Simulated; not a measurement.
# The vacancy V_O (site 1) in K2MoO4 (C2/m) at charge 0

Wanted: the geometry of V_O (site 1) at charge 0 in K2MoO4 (C2/m), and the states that it brings. We take a cell of 56 host atoms with 1 O taken out.

Calculated with an electronic-structure code; plane-wave PAW DFT, PBEsol; relaxation and single points of a defect supercell.

**1. Starting point**

The cell holds 55 atoms: 16 K, 8 Mo and 31 O. Cell: a = 9.638 Å, b = 11.282 Å, c = 13.703 Å, α = 44.1°, β = 91.4°, γ = 81.4°. It derives from K2MoO4 (space group C2/m). Nearest the centre at fractional (0.347, 0.728, 0.414): Mo23 at 1.77 Å, K9 at 2.75 Å, K1 at 2.76 Å, O54 at 2.87 Å, K5 at 2.87 Å, O35 at 2.89 Å, O42 at 2.90 Å, K14 at 2.91 Å.

Known beforehand: the electronic dielectric constant, (2.71, 2.75, 2.72), and the static one, principal values (5.40, 6.49, 13.84), from a response run on this crystal (DFPT, PBEsol) at that run's own cell.

The cell's shortest repeat is 9.6 Å.

**2. Relaxation, PBEsol**

Each atom starts 0.05 Å or so off its site in a random direction. Forces are taken at one point at (¼, ¼, ¼).

File q0.relax/input.yaml:

```yaml
crystal:
  lattice:
    - [-3.24276049, 6.0559037, 6.76040207]
    - [9.04886798, 0.0, 6.73828767]
    - [12.29162847, 6.0559037, -0.0221144]
  atoms:
    - { symbol: K, position: [0.13761593, 0.62723073, 0.36238407] }
    - { symbol: K, position: [0.13761593, 0.62723073, 0.86238407] }
    - { symbol: K, position: [0.63761593, 0.12723073, 0.36238407] }
    - { symbol: K, position: [0.63761593, 0.12723073, 0.86238407] }
    - { symbol: K, position: [0.36238407, 0.87276927, 0.13761593] }
    - { symbol: K, position: [0.36238407, 0.87276927, 0.63761593] }
    - { symbol: K, position: [0.86238407, 0.37276927, 0.13761593] }
    - { symbol: K, position: [0.86238407, 0.37276927, 0.63761593] }
    - { symbol: K, position: [0.20372179, 0.04731594, 0.29627821] }
    - { symbol: K, position: [0.20372179, 0.04731594, 0.79627821] }
    - { symbol: K, position: [0.70372179, 0.54731594, 0.29627821] }
    - { symbol: K, position: [0.70372179, 0.54731594, 0.79627821] }
    - { symbol: K, position: [0.29627821, 0.45268406, 0.20372179] }
    - { symbol: K, position: [0.29627821, 0.45268406, 0.70372179] }
    - { symbol: K, position: [0.79627821, 0.95268406, 0.20372179] }
    - { symbol: K, position: [0.79627821, 0.95268406, 0.70372179] }
    - { symbol: Mo, position: [0.47504714, 0.29941831, 0.02495286] }
    - { symbol: Mo, position: [0.47504714, 0.29941831, 0.52495286] }
    - { symbol: Mo, position: [0.97504714, 0.79941831, 0.02495286] }
    - { symbol: Mo, position: [0.97504714, 0.79941831, 0.52495286] }
    - { symbol: Mo, position: [0.02495286, 0.20058169, 0.47504714] }
    - { symbol: Mo, position: [0.02495286, 0.20058169, 0.97504714] }
    - { symbol: Mo, position: [0.52495286, 0.70058169, 0.47504714] }
    - { symbol: Mo, position: [0.52495286, 0.70058169, 0.97504714] }
    - { symbol: O, position: [0.41436176, 0.51096924, 0.34694589] }
    - { symbol: O, position: [0.41436176, 0.51096924, 0.84694589] }
    - { symbol: O, position: [0.91436176, 0.01096924, 0.34694589] }
    - { symbol: O, position: [0.91436176, 0.01096924, 0.84694589] }
    - { symbol: O, position: [0.34694589, 0.72772311, 0.91436176] }
    - { symbol: O, position: [0.84694589, 0.22772311, 0.41436176] }
    - { symbol: O, position: [0.84694589, 0.22772311, 0.91436176] }
    - { symbol: O, position: [0.08563824, 0.98903076, 0.15305411] }
    - { symbol: O, position: [0.08563824, 0.98903076, 0.65305411] }
    - { symbol: O, position: [0.58563824, 0.48903076, 0.15305411] }
    - { symbol: O, position: [0.58563824, 0.48903076, 0.65305411] }
    - { symbol: O, position: [0.15305411, 0.77227689, 0.08563824] }
    - { symbol: O, position: [0.15305411, 0.77227689, 0.58563824] }
    - { symbol: O, position: [0.65305411, 0.27227689, 0.08563824] }
    - { symbol: O, position: [0.65305411, 0.27227689, 0.58563824] }
    - { symbol: O, position: [0.13656592, 0.22467252, 0.36343408] }
    - { symbol: O, position: [0.13656592, 0.22467252, 0.86343408] }
    - { symbol: O, position: [0.63656592, 0.72467252, 0.36343408] }
    - { symbol: O, position: [0.63656592, 0.72467252, 0.86343408] }
    - { symbol: O, position: [0.36343408, 0.27532748, 0.13656592] }
    - { symbol: O, position: [0.36343408, 0.27532748, 0.63656592] }
    - { symbol: O, position: [0.86343408, 0.77532748, 0.13656592] }
    - { symbol: O, position: [0.86343408, 0.77532748, 0.63656592] }
    - { symbol: O, position: [0.47534799, 0.14239928, 0.02465201] }
    - { symbol: O, position: [0.47534799, 0.14239928, 0.52465201] }
    - { symbol: O, position: [0.97534799, 0.64239928, 0.02465201] }
    - { symbol: O, position: [0.97534799, 0.64239928, 0.52465201] }
    - { symbol: O, position: [0.02465201, 0.35760072, 0.47534799] }
    - { symbol: O, position: [0.02465201, 0.35760072, 0.97534799] }
    - { symbol: O, position: [0.52465201, 0.85760072, 0.47534799] }
    - { symbol: O, position: [0.52465201, 0.85760072, 0.97534799] }
  host:
    repeats: [1, 1, 1]
    atoms:
      - { symbol: K, position: [0.13761593, 0.62723073, 0.36238407] }
      - { symbol: K, position: [0.13761593, 0.62723073, 0.86238407] }
      # ... 54 more atoms of the perfect host
basis:
  ecutwfc: 420
  xc_grid: 2
hamiltonian:
  xc: pbesol
kpoints:
  mp_grid: { grid: [1, 1, 1], shift: [0.25, 0.25, 0.25] }
scf:
  occupations: { method: fixed }
  max_iter: 60
output:
  forces: true
  charged_corrections:
    epsilon: [2.71, 2.75, 2.72]
    static_epsilon: [[6.43, 0.0, -0.24], [0.0, 13.84, 0.0], [-0.24, 0.0, 5.46]]
    defect_position: [0.346946, 0.727723, 0.414362]
relax:
  f_tol: 0.02
  max_steps: 80
  random_displacement: { amplitude: 0.05, seed: 5925 }
checkpoint:
  write: "../q0.relax.run"
  compress: false
  write_wavefunctions: true
  write_every: 100000
```

Started as:

```bash
$ dft run input.yaml --threads 4 --pin off --max-ram 7536MiB --backend cpu --events-out ev --progress --plain --runs-dir out
```

Numbers of over 12 decimals in the logs are rounded to 6 here.

Log:

```text
[... repeated set-up lines and file paths are left out, and long positions are rounded to six places ...]
Engine: dft, aarch64-unknown-linux-gnu
Pseudopotentials: kind: paw
Pseudopotential: K, paw, valence charge 9, recommended cutoff 420 eV (normal), K.paw
Pseudopotential: Mo, paw, valence charge 14, recommended cutoff 420 eV (normal), Mo.paw
Pseudopotential: O, paw, valence charge 6, recommended cutoff 420 eV (normal), O.paw
Functional definition: PBEsol
  exchange = pbesol_x
  correlation = pbesol_c
Crystal: 55 atoms, lattice volume = 1005.578 Å³
Basis set: ecut = 420 eV, 19613 PW (Γ), exchange–correlation on 144×160×192 points (8 copies of the dense FFT grid, shifted against one another)
Bands: 276, of which v1, the nominal top of the filled ones, is band 221 counted from 1 (220 counted from 0)
Symmetry: 1 space group operations
k-points: 1
Non-local potential: K, projectors of the file, l = 0: 3, l = 1: 2, l = 2: 2
Non-local potential: Mo, projectors of the file, l = 0: 3, l = 1: 2, l = 2: 2, l = 3: 1
Non-local potential: O, projectors of the file, l = 0: 2, l = 1: 2, l = 2: 1
PAW form: soft (Blöchl's): semilocal exchange-correlation on the pseudo side does not see the compensation charge
PAW frozen core: K, regenerated for the run's functional, and the local potential with it (the file was generated under x = pbe(κ = 0.804, μ = 0.219515), c = pbe(β = 0.066725))
PAW frozen core: Mo, regenerated for the run's functional, and the local potential with it (the file was generated under x = pbe(κ = 0.804, μ = 0.219515), c = pbe(β = 0.066725))
PAW frozen core: O, regenerated for the run's functional, and the local potential with it (the file was generated under x = pbe(κ = 0.804, μ = 0.219515), c = pbe(β = 0.066725))
PAW one-centre angular grid: K, 110 points (default); XC on 64 Gauss nodes
PAW one-centre angular grid: Mo, 590 points (default); XC on 64 Gauss nodes
PAW one-centre angular grid: O, 110 points (default); XC on 64 Gauss nodes
Initial density: superposition of atomic densities (neutral atoms: chi_scale 0, normalization atom), corrected by the library's trained network
Initial wavefunctions: pseudopotential atomic-orbital guess
Functional: x = pbesol(κ = 0.804, μ = 0.123457), c = pbesol(β = 0.046)
SCF iter   1: F=—  HF=-80856.668723 eV  |F-HF|=—  |Δ(HF+E_count)|=         —  Δρ=1.19e-2  dr2=1.40e0  ethr=1.77e-3  ⟨swp⟩=5.0  Hψ=867  notcnv=0  defer=53
preconditioner: auto → Resta (q_TF=auto, 2.379 Å⁻¹)  ε∞=3.9  [insulator: Δε(μ)=1.339 eV  Ē_g=12.792 eV  n_scr=232 (ndim 8)  ℏωp=21.8 eV  f_vac=0.110  ε∞_Penn≈3.9]
SCF iter   2: F=—  HF=-80856.456018 eV  |F-HF|=—  |Δ(HF+E_count)|=   2.13e-1  Δρ=6.29e-3  dr2=5.06e-1  ethr=3.17e-4  ⟨swp⟩=3.0  Hψ=470  notcnv=0  defer=53
SCF iter   3: F=—  HF=-80856.372874 eV  |F-HF|=—  |Δ(HF+E_count)|=   8.31e-2  Δρ=1.57e-3  dr2=4.36e-2  ethr=1.14e-4  ⟨swp⟩=2.0  Hψ=389  notcnv=0  defer=53
SCF iter   4: F=—  HF=-80856.365068 eV  |F-HF|=—  |Δ(HF+E_count)|=   7.81e-3  Δρ=8.61e-4  dr2=1.27e-2  ethr=9.87e-6  ⟨swp⟩=3.0  Hψ=389  notcnv=0  defer=53
SCF iter   5: F=—  HF=-80856.363380 eV  |F-HF|=—  |Δ(HF+E_count)|=   1.69e-3  Δρ=5.49e-4  dr2=4.70e-3  ethr=2.87e-6  ⟨swp⟩=2.0  Hψ=511  notcnv=0  defer=53
SCF iter   6: F=—  HF=-80856.362935 eV  |F-HF|=—  |Δ(HF+E_count)|=   4.46e-4  Δρ=1.58e-4  dr2=3.61e-4  ethr=1.06e-6  ⟨swp⟩=2.0  Hψ=393  notcnv=0  defer=51
SCF iter   7: F=—  HF=-80856.363007 eV  |F-HF|=—  |Δ(HF+E_count)|=   7.22e-5  Δρ=1.56e-4  dr2=2.73e-4  ethr=8.18e-8  ⟨swp⟩=2.0  Hψ=396  notcnv=0  defer=51
SCF iter   8: F=-80856.362993 eV  HF=-80856.362988 eV  |F-HF|=4.95e-6  |Δ(HF+E_count)|=   1.87e-5  Δρ=2.79e-5  dr2=8.49e-6  ethr=2.26e-9  ⟨swp⟩=3.0  Hψ=990  notcnv=0
SCF 1 converged in 8 iterations: F = -80856.362993 eV  dr2 = 8.49e-6
  greatest PAW one-centre occupation: 0.999 electrons in one spin orbital (limit 2), on the Mo atom at site 16 (counted from 0), in its partial waves of l = 0
relax step   1: F+E_penalty+E_count = -80856.36299312 eV  Δ(F+E_penalty+E_count) = +0.000e0 eV  max|allowed force component| = 5.151e0 eV/Å  Δτ_max = 0.0000 Å  (8 SCF iters, dr2 threshold 1.00e-5 eV, accepted)
[... the SCF cycles and remarks between the steps are left out from here to the last step ...]
relax step   2: F+E_penalty+E_count = -80857.84279847 eV  Δ(F+E_penalty+E_count) = -1.480e0 eV  max|allowed force component| = 1.173e0 eV/Å  Δτ_max = 0.1948 Å  (7 SCF iters, dr2 threshold 1.00e-4 eV, accepted)
relax step   3: F+E_penalty+E_count = -80858.01992722 eV  Δ(F+E_penalty+E_count) = -1.771e-1 eV  max|allowed force component| = 1.900e-1 eV/Å  Δτ_max = 0.2000 Å  (8 SCF iters, dr2 threshold 8.60e-5 eV, accepted)
relax step   4: F+E_penalty+E_count = -80858.03738987 eV  Δ(F+E_penalty+E_count) = -1.746e-2 eV  max|allowed force component| = 1.139e-1 eV/Å  Δτ_max = 0.1420 Å  (9 SCF iters, dr2 threshold 2.26e-6 eV, accepted)
relax step   5: F+E_penalty+E_count = -80858.04795831 eV  Δ(F+E_penalty+E_count) = -1.057e-2 eV  max|allowed force component| = 2.435e-2 eV/Å  Δτ_max = 0.0634 Å  (9 SCF iters, dr2 threshold 8.11e-7 eV, accepted)
SCF iter   1: F=—  HF=-80858.049711 eV  |F-HF|=—  |Δ(HF+E_count)|=         —  Δρ=9.54e-4  dr2=5.16e-3  ethr=1.22e-5  ⟨swp⟩=5.0  Hψ=585  notcnv=0  defer=53
SCF iter   2: F=—  HF=-80858.048963 eV  |F-HF|=—  |Δ(HF+E_count)|=   7.48e-4  Δρ=5.11e-4  dr2=1.27e-3  ethr=1.17e-6  ⟨swp⟩=2.0  Hψ=435  notcnv=0  defer=53
SCF iter   3: F=—  HF=-80858.048997 eV  |F-HF|=—  |Δ(HF+E_count)|=   3.32e-5  Δρ=3.32e-4  dr2=1.16e-3  ethr=2.87e-7  ⟨swp⟩=2.0  Hψ=420  notcnv=0  defer=46
SCF iter   4: F=—  HF=-80858.048827 eV  |F-HF|=—  |Δ(HF+E_count)|=   1.70e-4  Δρ=5.77e-5  dr2=3.33e-5  ethr=2.63e-7  ⟨swp⟩=2.0  Hψ=374  notcnv=0  defer=46
SCF iter   5: F=—  HF=-80858.049044 eV  |F-HF|=—  |Δ(HF+E_count)|=   2.17e-4  Δρ=2.59e-5  dr2=7.78e-6  ethr=7.54e-9  ⟨swp⟩=2.0  Hψ=396  notcnv=0  defer=46
SCF iter   6: F=—  HF=-80858.049044 eV  |F-HF|=—  |Δ(HF+E_count)|=   5.06e-7  Δρ=1.60e-5  dr2=2.90e-6  ethr=1.76e-9  ⟨swp⟩=2.0  Hψ=422  notcnv=0  defer=46
SCF iter   7: F=—  HF=-80858.049045 eV  |F-HF|=—  |Δ(HF+E_count)|=   3.88e-7  Δρ=6.56e-6  dr2=4.88e-7  ethr=6.56e-10  ⟨swp⟩=2.0  Hψ=374  notcnv=0  defer=46
SCF iter   8: F=—  HF=-80858.049045 eV  |F-HF|=—  |Δ(HF+E_count)|=   1.50e-7  Δρ=3.03e-6  dr2=1.18e-7  ethr=1.10e-10  ⟨swp⟩=2.0  Hψ=393  notcnv=0  defer=46
SCF iter   9: F=-80858.049045 eV  HF=-80858.049045 eV  |F-HF|=9.95e-9  |Δ(HF+E_count)|=   1.62e-8  Δρ=8.66e-7  dr2=9.53e-9  ethr=2.26e-11  ⟨swp⟩=4.0  Hψ=716  notcnv=0
SCF 6 converged in 9 iterations: F = -80858.049045 eV  dr2 = 9.53e-9
relax step   6: F+E_penalty+E_count = -80858.04904503 eV  Δ(F+E_penalty+E_count) = -1.087e-3 eV  max|allowed force component| = 8.985e-3 eV/Å  Δτ_max = 0.0211 Å  (9 SCF iters, accepted)
NSCF: frozen V_eff on 1 k-points
the band table was solved once a step of the walk had ended and its energy, with any forces and stress, was formed, with the checks that follow a solve (1167 applications of the Hamiltonian). They found nothing against the state; [...]
SCF converged after 9 iterations
Free energy (F): -80858.049045 eV
Harris-Foulkes:  -80858.049045 eV  (|F-HF|=9.95e-9)
Internal energy: -80858.049045 eV  (E = F + TS)
E sigma→0 (E₀):  -80858.049045 eV
Fermi energy:    5.895398 eV
--- Per-component energies (eV) ---
  E_band       = -4249.957577
  E_kinetic    = 12967.263891
  E_local      = -36131.361791  (includes V_loc(G=0)·N_el)
  E_nonlocal   = 2857.014504
  E_hartree    = 13049.836816
  E_xc         = -5837.916021
  E_vxc        = -7321.793978  (∫ρ·V_xc dr)
  E_paw        = -42047.375386  (= ΣΔE_a)
  E_vpaw       = -2720.830742  (= ΣTr[D̂ρ^β])
  E_aug_tail   = 0.076086  (compensation charges beyond the density's cutoff)
  E_ewald      = -25720.081625
  E_core_change = 4.494482  (= ΣΔE_core)
  E_smearing   = -0.000000  (= −TS)
  E_closure    = -0.000000  (closes the sum)
  Σ components = -80858.049045   (vs F -80858.049045, Δ=0.00e0)
--- Forces (eV/Å), atoms counted from 1 ---
  atom   1  K     -0.00398560     0.00061023     0.00225340
  atom   2  K      0.00263334    -0.00030471     0.00069561
  [... 2 atoms left out ...]
  atom   5  K     -0.00264377    -0.00337092    -0.00148466
  [... 3 atoms left out ...]
  atom   9  K      0.00089589     0.00045088    -0.00105774
  [... 4 atoms left out ...]
  atom  14  K     -0.00133324    -0.00066575    -0.00011049
  [... 8 atoms left out ...]
  atom  23  Mo     0.00074670     0.00616506     0.00898491
  [... 1 atom left out ...]
  atom  25  O      0.00256824    -0.00061460     0.00063544
  [... 6 atoms left out ...]
  atom  32  O      0.00191993    -0.00047561     0.00170433
  [... 2 atoms left out ...]
  atom  35  O      0.00113615    -0.00236825     0.00490638
  [... 6 atoms left out ...]
  atom  42  O      0.00336343    -0.00239571     0.00078004
  [... 11 atoms left out ...]
  atom  54  O     -0.00222549    -0.00227159    -0.00230597
  [... 1 atom left out ...]
  max |Σ_I F_I| component: 1.19e-5 eV/Å
--- Band table (eV) ---
  k-point 0: bands = ["-56.7405", "-56.7176", "-56.7057", "-56.6851", [... 268 left out ...] "11.7572", "11.8293", "11.8969", "11.9348"]
--- Relaxed structure (6 steps of the walk, 6 accepted, 0 SCFs on fresh bases) ---
  F+E_penalty+E_count = -80858.04904503 eV   max|allowed force component| = 8.985e-3 eV/Å
  atoms:
    - { symbol: K, position: [0.128986, 0.626243, 0.357007] }
    - { symbol: K, position: [0.137640, 0.624936, 0.863495] }
    [... 2 atoms left out ...]
    - { symbol: K, position: [0.370004, 0.874977, 0.132805] }
    [... 3 atoms left out ...]
    - { symbol: K, position: [0.206734, 0.053548, 0.296469] }
    [... 4 atoms left out ...]
    - { symbol: K, position: [0.303833, 0.447872, 0.710236] }
    [... 8 atoms left out ...]
    - { symbol: Mo, position: [0.545268, 0.710110, 0.474443] }
    [... 1 atom left out ...]
    - { symbol: O, position: [0.403266, 0.510855, 0.350222] }
    [... 6 atoms left out ...]
    - { symbol: O, position: [0.103098, 0.982184, 0.160117] }
    [... 2 atoms left out ...]
    - { symbol: O, position: [0.588631, 0.494789, 0.650134] }
    [... 6 atoms left out ...]
    - { symbol: O, position: [0.604746, 0.749529, 0.334101] }
    [... 11 atoms left out ...]
    - { symbol: O, position: [0.487348, 0.885476, 0.452629] }
    [... 1 atom left out ...]
```

Wall time 65 s (4 threads of Arm Neoverse V2, shared host); peak memory 1.9 GiB.

The steps of the relaxation:

| step | energy less that of the first step (eV) | largest force component (eV/Å) |
| --- | --- | --- |
| 1 | 0.0000 | 5.1506 |
| 2 | -1.4798 | 1.1731 |
| 3 | -1.6569 | 0.1900 |
| 4 | -1.6744 | 0.1139 |
| 5 | -1.6850 | 0.0243 |
| 6 | -1.6861 | 0.0090 |

The atoms that moved most (Å, from the sites as typed, ahead of the random displacement, the mean shift of all atoms taken out):

| atom | dx | dy | dz | length |
| --- | --- | --- | --- | --- |
| O54 | 0.095 | -0.362 | -0.061 | 0.380 |
| O42 | -0.031 | -0.369 | -0.045 | 0.373 |
| Mo23 | 0.014 | 0.121 | 0.204 | 0.237 |
| O32 | -0.030 | 0.150 | 0.074 | 0.170 |
| O48 | 0.008 | -0.163 | 0.043 | 0.169 |
| O31 | -0.001 | 0.133 | -0.102 | 0.168 |
| O44 | 0.019 | -0.144 | 0.038 | 0.150 |
| K12 | -0.023 | 0.123 | -0.013 | 0.126 |

The largest force component ends at 0.0090 eV/Å, within the tolerance of 0.02 eV/Å. The energy fell by 1.69 eV, counted from the randomly displaced start.

Neighbours of the ideal centre at the end:

| atom | distance (Å) |
| --- | --- |
| Mo23 | 1.986 |
| O54 | 2.701 |
| O42 | 2.716 |
| K9 | 2.797 |
| K1 | 2.875 |
| O35 | 2.892 |
| K5 | 2.939 |
| K14 | 2.943 |

(Continued in part 2 of 2.)

[Logs are printed without paths, hosts, clocks, repeated set-up lines and the standing remarks that a program may print on its own settings, such as how far it seeks lower states.]

[Hosts, paths, dates, database ids (printed as entryN), source tags and the programs' standing remarks are cut or masked in the printed files.]

[A defect's name tells the site on which it was built; relaxed atoms can leave that site.]

[For some hosts the program warned that the k-mesh of the response run may be too coarse for force constants and the static dielectric constant; such warnings are not shown here.]
